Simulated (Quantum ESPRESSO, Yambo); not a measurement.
# SnS2 (P-3m1): Bethe-Salpeter spectra with Yambo, part 3 of 3

Aim: follow the lowest exciton of SnS2 (P-3m1) as the mesh is refined.

Quantum ESPRESSO 7.5 and Yambo 5.3.0; PBE and many-body steps on it, plane waves. Known limits of the many-body steps: not at the basis limit; no spin-orbit coupling in some runs; coarse k mesh; bindings not settled in the k mesh.

So far. Step 8 (Empty states on the mesh, 6×6×4 mesh, 64 bands): On this mesh the gap is 1.441 eV. Step 10 (k mesh (6×6×4)): The lowest state lies at 2.430 eV, 0.370 eV under the direct gap.

## Step 11: Empty states on the mesh, 9×9×6 mesh, 64 bands

This step: Quantum ESPRESSO 7.5; DFT, PBE with spin-orbit coupling, plane waves, norm-conserving pseudopotentials.

The input, pw.in:

```
&control
  calculation = 'nscf'
  prefix = 'x'
  outdir = 'o'
  pseudo_dir = 'pseudo'
/
&system
  ibrav = 0
  nat = 3
  ntyp = 2
  ecutwfc = 84.0
  nbnd = 64
  force_symmorphic = .true.
  noncolin = .true.
  lspinorb = .true.
/
&electrons
  conv_thr = 1e-9
  electron_maxstep = 80
  diago_full_acc = .true.
  diago_thr_init = 5e-6
/
ATOMIC_SPECIES
  Sn 118.71 Sn.upf
  S 32.06 S.upf
CELL_PARAMETERS angstrom
  3.6455998776 0.0000000284 0.0000000000
  -1.8227999634 3.1571820918 0.0000000000
  0.0000000000 0.0000000000 5.8934000000
ATOMIC_POSITIONS crystal
  Sn 0.0000000000 0.0000000000 0.0000000000
  S 0.3333333333 0.6666666667 0.2527495610
  S 0.6666666667 0.3333333333 0.7472504390
K_POINTS automatic
  9 9 6 0 0 0
```

The run is started by

```console
> OMP_NUM_THREADS=1 mpirun -n 16 pw.x -nk 4 -in pw.in > pw.out
```

What it wrote:

```text
[banner, memory and clock lines left out]
Program PWSCF v.7.5 starts

     Atomic positions and unit cell read from directory:
     o/x.save/

     Message from routine setup:
     using ibrav=0 with symmetry is DISCOURAGED, use correct ibrav instead

     bravais-lattice index     =            0
     lattice parameter (alat)  =       6.8892  a.u.
     unit-cell volume          =     457.7530 (a.u.)^3
     number of atoms/cell      =            3
     number of atomic types    =            2
     number of electrons       =        34.00
[...]
k = 0.0000 0.0000 0.1031 (  5883 PWs)   bands (ev):

  -121.3803-121.3803 -82.4341 -82.4341 -74.8732 -74.8732 -74.8673 -74.8673
[...]
k = 0.0000 0.0000 0.2062 (  5912 PWs)   bands (ev):

  -121.3803-121.3803 -82.4342 -82.4342 -74.8732 -74.8732 -74.8674 -74.8674
[...]
17.4408  17.4408  19.5464  19.5464  19.5610  19.5610  19.6130  19.6130
    20.2775  20.2775  20.5163  20.5163  20.5541  20.5541  23.3742  23.3744

          k = 0.0000 0.0000-0.3093 (  5936 PWs)   bands (ev):

     [... further k-points ...]

     highest occupied, lowest unoccupied level (ev):     7.4623    8.8110

     XML data file, pseudopotentials, collected wavefunctions
```

It took 25 s on 16 MPI ranks of Arm Neoverse V2, shared host; peak memory 1 GiB.

This step gave:

```
gap                                                           : 1.349 eV
k of the valence top                                          : 0, 0.1111, 0
k of the conduction bottom                                    : 0, 0.4444, 0.3333
least direct gap                                              : 1.892 eV
k points computed                                             : 62
lowest point of the top converged band, above the valence top : 14.11 eV
```

On this mesh the gap is 1.349 eV.

## Step 12: Conversion and set-up

This step: Yambo 5.3.0; conversion and set-up on PBE with spin-orbit coupling, plane waves, norm-conserving pseudopotentials.

The run is started by

```console
> (cd o/x.save; p2y > p2y.log; mv SAVE ../..); yambo > setup.log
```

What it wrote:

```text
 Yambo, version 5.3.0

 [02] CORE Variables Setup
 =========================

  [02.01] Unit cells
  ==================

  Cell kind             :  HCP
  Atoms in the cell     :  Sn  S
  number of Sn atoms    :  1
  number of S  atoms    :  2

  List of atomic masses
  Mass of Sn    :  118.7100
  Mass of S     :  32.06000

  List of atomic coordinates    : [cc]
  Sn1       :  0.000000  0.000000  0.000000  order 1
  S1       : -0.313360E-7   3.97747      2.81485     order 2
  S2       :  3.444593  1.988737  8.322062  order 3

[...]
Q [ 1]         [rlu]:  0.000000  0.000000  0.000000
 Q [ 2]         [rlu]:  0.000000  0.000000  0.166667
 Q [ 3]         [rlu]:  0.000000  0.000000  0.333333
[...]
Q [ 8]         [rlu]:  0.23822E-16  0.11111     -0.50000
 Q [ 9]         [rlu]:  0.47643E-16  0.22222       0.0000
 Q [10]         [rlu]:  0.47643E-16  0.22222      0.16667
     [... 38 further rows ...]
 Q [49]         [rlu]:  0.23822E-16  0.11111     -0.16667
 Q [50]         [rlu]:  0.23822E-16  0.11111     -0.33333

 Remaining 12 points informations can be written running with -fatlog

  [03.01] X indexes
  =================

   [03.01.01] Sigma indexes
   ========================

 [06] Game Over & Game summary
```

## Step 13: k mesh (9×9×6)

This step: Bethe-Salpeter equation on PBE with a scissors shift with spin-orbit coupling, plane waves, norm-conserving pseudopotentials.

The input, bse7.in:

```
optics
bss
bse
em1s
dipoles
rim_cut
RandQpts= 1000000
RandGvec= 1 RL
Chimod= "HARTREE"
BSKmod= "SEX"
BSEmod= "resonant"
BSSmod= "d"
BSENGexx= 20 Ry
BSENGBlk= 4 Ry
% BSEQptR
 1 | 1 |
%
% BSEBands
 31 | 36 |
%
% BEnRange
 0 | 5 | eV
%
% BDmRange
 0.1 | 0.1 | eV
%
BEnSteps= 101
% BLongDir
 1 | 0 | 0 |
%
% BndsRnXs
 9 | 64 |
%
NGsBlkXs= 4 Ry
% LongDrXs
 1 | 1 | 1 |
%
% KfnQP_E
 0.911 | 1.0 | 1.0 |
%
WRbsWF
FFTGvecs= 38 Ry
```

The run is started by

```console
> OMP_NUM_THREADS=2 mpirun -n 8 yambo -F bse7.in -J bse7 -C bse7 > bse7.log
```

What it wrote:

```text
 Yambo, version 5.3.0

 [02] CORE Variables Setup
 =========================

  [... cell, symmetries and grids as in the set-up ...]

  [02.05] Energies & Occupations
  ==============================

  [X] === General ===
  [X] Electronic Temperature                        :  0.000000  0.000000 [eV K]
  [X] Bosonic    Temperature                        :  0.000000  0.000000 [eV K]
  [X] Finite Temperature mode                       : no
  [X] El. density                                   :  0.50124E+24 [cm-3]
  [X] Fermi Level                                   :  7.462294 [eV]

  [X] === Gaps and Widths ===
  [X] Conduction Band Min                           :  1.348709 [eV]
  [X] Valence Band Max                              :  0.000000 [eV]
  [X] Filled Bands                                  :   34
  [X] Empty Bands                                   :   35   64
  [X] Direct Gap                                    :  1.892015 [eV]
  [X] Direct Gap localized at k                     :  19
  [X] Indirect Gap                                  :  1.348709 [eV]
  [X] Indirect Gap between kpts                     :   5  19
  [X] Last valence band width                       :  1.441899 [eV]
  [X] 1st conduction band width                     :  1.770624 [eV]

 [03] Transferred momenta grid and indexing
 ==========================================

 [BZ sampling] Q-grid is User defined and/or read from the database

 IBZ Q-points                                      :   62
 BZ  Q-points                                      :   486

 K/Q-points units:
 rlu = crystal or reduced units; cc = cartesian coordinates; iku = interal k-units

 Q [ 1]         [rlu]:  0.000000  0.000000  0.000000
 Q [ 2]         [rlu]:  0.000000  0.000000  0.166667
[...]
X band range                                     :    9   64
  X e/h energy range                               : -1.000000 -1.000000 [eV]
  X Time ordering                                  : T
  X Hxc Kernel                                     : HARTREE
  X Drude frequency                                :  0.000000  0.000000
  X poles                                          :  100.0000 [o/o]
  RL vectors in the sum                            :  1809
  [r,Vnl] included                                 : yes
  Field direction                                  :  0.577350E-5  0.577350E-5  0.577350E-5
  BZ energy Double Grid                            : no
  BZ energy DbGd points                            : 0
  BZ Q point size factor                           : -1.000000
  X Optical Averaged directions                    : none

 [08] Bethe Salpeter Equation driver
 ===================================

  [08.01] Bethe Salpeter Equation @q1
  ===================================

   [08.01.01] Transition pre-analysis @q1
   ======================================

   [08.01.02] Transition Groups build-up @q1
   =========================================

   [BSK] Transition groups (total):  248
   [BSK] Size (resonant):   3888
   [BSK]         (total):   3888
   [BSK] N. of matrices :  1

   [08.01.03] Loading Dipoles @q1
   ==============================

   [08.01.04] Independent Particles properties @q1
   ===============================================

   ==========================================================

   [BSE] Exchange components :   699
   [BSE] Correlation components :    73   439

    [08.01.05.01] Screened interaction header I/O
    =============================================

    [08.01.05.02] Main kernel loop
    ==============================

    [08.01.05.03] Wave-Function Phases
    ==================================

    [BSE] WF phases found       :  66.08423 [o/o]

   [08.01.06] BSE solver(s) @q1
   ============================

   [SLK-Digonalization]  Pools        :  2
   [SLK-Digonalization]  BLACS grid   :  2  2

   [08.01.07] Diago Solver @q1
   ===========================

 [11] Game Over & Game summary
```

This step gave:

```yaml
transitions_in_the_window: 3888
direct_gap_of_the_transition_levels: 2.803 eV
lowest_state: 2.495 eV
first_strong_exciton_over_a_fiftieth_of_the_strongest_listed: 2.633 eV
binding_of_the_lowest_state_below_the_direct_gap: 0.3082 eV
coulomb_term_of_one_mesh_cell: 0.1725 eV
```

The binding is 1.8 times the screened Coulomb term of one mesh cell (0.17 eV), so it is not shown settled.

The lowest state lies at 2.495 eV, 0.308 eV under the direct gap.

The window of bands is narrower than in the first exciton run, so this row is not like for like with it.

## Step 14: Empty states on the mesh, 12×12×6 mesh, 64 bands

This step: Quantum ESPRESSO 7.5; DFT, PBE with spin-orbit coupling, plane waves, norm-conserving pseudopotentials.

pw.in, as its differences from that of step 11:

```diff
@@ -34,2 +34,2 @@
 K_POINTS automatic
-  9 9 6 0 0 0
+  12 12 6 0 0 0
```

The run is started by

```console
> OMP_NUM_THREADS=1 mpirun -n 16 pw.x -nk 4 -in pw.in > pw.out
```

What it wrote:

```text
[banner, memory and clock lines left out]
Program PWSCF v.7.5 starts

     Atomic positions and unit cell read from directory:
     o/x.save/

     Message from routine setup:
     using ibrav=0 with symmetry is DISCOURAGED, use correct ibrav instead

     bravais-lattice index     =            0
     lattice parameter (alat)  =       6.8892  a.u.
     unit-cell volume          =     457.7530 (a.u.)^3
     number of atoms/cell      =            3
     number of atomic types    =            2
     number of electrons       =        34.00
[...]
3        S      tau(   3) = (   0.5000000   0.2886751   1.2079893  )

     number of k points=   100

     Number of k-points >= 100: set verbosity='high' to print them.

     Dense  grid:    47651 G-vectors     FFT dimensions: (  45,  45,  72)

     The potential is recalculated from file :
     o/x.save/charge-density

     Starting wfcs are   42 randomized atomic wfcs +   22 random wfcs

     Band Structure Calculation

     End of band structure calculation

     Number of k-points >= 100: set verbosity='high' to print the bands.

     highest occupied, lowest unoccupied level (ev):     7.4791    8.8410

     XML data file, pseudopotentials, collected wavefunctions
```

It took 40 s on 16 MPI ranks; peak memory 1 GiB.

This step gave:

```yaml
gap: 1.362 eV
k_of_the_valence_top: 0.0833, 0.0833, 0
k_of_the_conduction_bottom: 0, 0.4167, 0.3333
least_direct_gap: 1.911 eV
k_points_computed: 100
lowest_point_of_the_top_converged_band_above_the_valence_top: 14.10 eV
```

On this mesh the gap is 1.362 eV.

## Step 15: Conversion and set-up

This step: Yambo 5.3.0; conversion and set-up on PBE with spin-orbit coupling, plane waves, norm-conserving pseudopotentials.

The run is started by

```console
> (cd o/x.save; p2y > p2y.log; mv SAVE ../..); yambo > setup.log
```

What it wrote:

```text
 Yambo, version 5.3.0

 [02] CORE Variables Setup
 =========================

  [02.01] Unit cells
  ==================

  Cell kind             :  HCP
  Atoms in the cell     :  Sn  S
  number of Sn atoms    :  1
  number of S  atoms    :  2

  List of atomic masses
  Mass of Sn    :  118.7100
  Mass of S     :  32.06000

  List of atomic coordinates    : [cc]
  Sn1       :  0.000000  0.000000  0.000000  order 1
  S1       : -0.313360E-7   3.97747      2.81485     order 2
  S2       :  3.444593  1.988737  8.322062  order 3

[...]
BZ  Q-points                                      :   864

 K/Q-points units:
 rlu = crystal or reduced units; cc = cartesian coordinates; iku = interal k-units

 Q [  1]        [rlu]:  0.000000  0.000000  0.000000
 Q [  2]        [rlu]:  0.000000  0.000000  0.166667
 Q [  3]        [rlu]:  0.000000  0.000000  0.333333
[...]
[... 38 further rows ...]
 Q [ 49]        [rlu]:  0.166667  0.166667  0.000000
 Q [ 50]        [rlu]:  0.166667  0.166667  0.166667

 Remaining 50 points informations can be written running with -fatlog

  [03.01] X indexes
  =================

   [03.01.01] Sigma indexes
   ========================

 [06] Game Over & Game summary
```

## Step 16: k mesh (12×12×6)

This step: Bethe-Salpeter equation on PBE with a scissors shift with spin-orbit coupling, plane waves, norm-conserving pseudopotentials.

bse9.in is the same as bse7.in of step 13.

The run is started by

```console
> OMP_NUM_THREADS=2 mpirun -n 8 yambo -F bse9.in -J bse9 -C bse9 > bse9.log
```

What it wrote:

```text
 Yambo, version 5.3.0

 [02] CORE Variables Setup
 =========================

  [... cell, symmetries and grids as in the set-up ...]

  [02.05] Energies & Occupations
  ==============================

  [X] === General ===
  [X] Electronic Temperature                        :  0.000000  0.000000 [eV K]
  [X] Bosonic    Temperature                        :  0.000000  0.000000 [eV K]
  [X] Finite Temperature mode                       : no
  [X] El. density                                   :  0.50124E+24 [cm-3]
[...]
==========================================================

   [BSE] Exchange components :   699
   [BSE] Correlation components :    73   439

    [08.01.05.01] Screened interaction header I/O
    =============================================

    [08.01.05.02] Main kernel loop
    ==============================

    [08.01.05.03] Wave-Function Phases
    ==================================

    [BSE] WF phases found       :  72.47222 [o/o]

   [08.01.06] BSE solver(s) @q1
   ============================

   [SLK-Digonalization]  Pools        :  2
   [SLK-Digonalization]  BLACS grid   :  2  2

   [08.01.07] Diago Solver @q1
   ===========================

 [11] Game Over & Game summary
```

This step gave:

* transitions in the window: 6912
* direct gap of the transition levels: 2.822 eV
* lowest state: 2.519 eV
* first strong exciton (over a fiftieth of the strongest listed): 2.670 eV
* binding of the lowest state below the direct gap: 0.3032 eV
* Coulomb term of one mesh cell: 0.1431 eV

The lowest state lies at 2.519 eV, 0.303 eV under the direct gap.

The window of bands is narrower than in the first exciton run, so this row is not like for like with it.

## Step 17: Spectrum in a wider window

The input, bse10.in:

```
optics
bss
bse
em1s
dipoles
rim_cut
RandQpts= 1000000
RandGvec= 1 RL
Chimod= "HARTREE"
BSKmod= "SEX"
BSEmod= "resonant"
BSSmod= "h"
BSENGexx= 20 Ry
BSENGBlk= 4 Ry
% BSEQptR
 1 | 1 |
%
% BSEBands
 31 | 38 |
%
% BEnRange
 0 | 8 | eV
%
% BDmRange
 0.1 | 0.1 | eV
%
BEnSteps= 161
% BLongDir
 1 | 0 | 0 |
%
% BndsRnXs
 9 | 64 |
%
NGsBlkXs= 4 Ry
% LongDrXs
 1 | 1 | 1 |
%
% KfnQP_E
 0.911 | 1.0 | 1.0 |
%
BSHayTrs= -0.02
FFTGvecs= 38 Ry
```

The run is started by

```console
> OMP_NUM_THREADS=2 mpirun -n 8 yambo -F bse10.in -J bse10,bse9_W -C bse10 > bse10.log
```

What it wrote:

```text
 Yambo, version 5.3.0

 [02] CORE Variables Setup
 =========================

  [... cell, symmetries and grids as in the set-up ...]

  [02.05] Energies & Occupations
  ==============================

  [X] === General ===
  [X] Electronic Temperature                        :  0.000000  0.000000 [eV K]
  [X] Bosonic    Temperature                        :  0.000000  0.000000 [eV K]
  [X] Finite Temperature mode                       : no
  [X] El. density                                   :  0.50124E+24 [cm-3]
[...]
[08.01.07] Haydock Solver in the optics basis @q1 using the hermitian scheme
   ============================================================================

   Accuracy (requested)      : -0.020000 [o/o]

   [WARNING] [EPS_extend] Possible inaccuracy in the EPS prolungation

   [WARNING] [EPS_extend] Possible inaccuracy in the EPS prolungation

   [WARNING] [EPS_extend] Possible inaccuracy in the EPS prolungation

   [WARNING] [EPS_extend] Possible inaccuracy in the EPS prolungation

   [WARNING] [EPS_extend] Possible inaccuracy in the EPS prolungation

   [WARNING] [EPS_extend] Possible inaccuracy in the EPS prolungation
   Iterations                :   63

 [11] Game Over & Game summary
```

This step gave:

* transitions in the window: 13824
* direct gap of the transition levels: 2.822 eV

## Step 18: The runs together

```csv
run,mesh,transitions,broadening (eV),direct gap (eV),lowest state (eV),binding (eV),mesh cell's term (eV),tallest peak (eV),height
excitons,3×3×2,360,0.1,2.829,2.486,0.344,0.352,4.35,48.9
k mesh (6×6×4),6×6×4,1728,0.1,2.800,2.430,0.370,0.248,4.40,14.5
k mesh (9×9×6),9×9×6,3888,0.1,2.803,2.495,0.308,0.172,3.55,4.32
k mesh (12×12×6),12×12×6,6912,0.1,2.822,2.519,0.303,0.143,3.60,4.29
spectrum in a wider window,12×12×6,13824,0.1,2.822,-,-,-,5.45,14.3
```

## Step 19: Results

```
excitons                   : lowest state 2.486 eV (not settled in the k mesh)
k mesh (6×6×4)             : lowest state 2.430 eV (not settled in the k mesh)
k mesh (9×9×6)             : lowest state 2.495 eV (not settled in the k mesh)
k mesh (12×12×6)           : lowest state 2.519 eV
spectrum in a wider window : tallest peak 5.5 eV
```

On the 3×3×2 mesh the lowest exciton lies at 2.486 eV, 0.344 eV below the direct gap; one cell of the mesh carries a screened Coulomb term of 0.35 eV by a cubic estimate, rough for this lattice, so this binding is not shown settled. Between the two densest meshes the binding falls by 0.17 of the fall in the mesh cell's term (the screened Coulomb energy of a charge repeated on the supercell that the mesh stands for), so it has nearly stopped following the mesh. k mesh (6×6×4), against «excitons (3×3×2)»: the lowest state moves by −0.056 eV (keys changed: BSEBands, the mesh and the band window). k mesh (9×9×6), against «k mesh (6×6×4)»: the lowest state moves by +0.065 eV (keys changed: BSEBands, the mesh and the band window). k mesh (12×12×6), against «k mesh (9×9×6)»: the lowest state moves by +0.024 eV. Spectrum in a wider window, against «k mesh (12×12×6)»: the tallest peak goes from 3.60 eV to 5.45 eV (keys changed: BSEBands, BSSmod, BEnSteps, BSHayTrs, BEnRange and the band window). Lines within a few meV of each other can be one level split by numerical noise, or distinct levels. Screening is static and electronic alone, and only transitions inside the band window count. The 3×3×2 mesh is coarse for this cell, which bears on the long-range parts of exchange and screening.

[Paths, hosts, dates, memory and timing lines, banners, echoed tables and standing remarks are left out of the program output.]

[Logs are printed without paths, hosts, clocks, repeated set-up lines and the standing remarks that a program may print on its own settings, such as how far it seeks lower states.]

[Runs of the session that timed out or met a known fault of the program may be left out.]

[Hosts, paths, dates, database ids (printed as entryN), source tags and the programs' standing remarks are cut or masked in the printed files.]
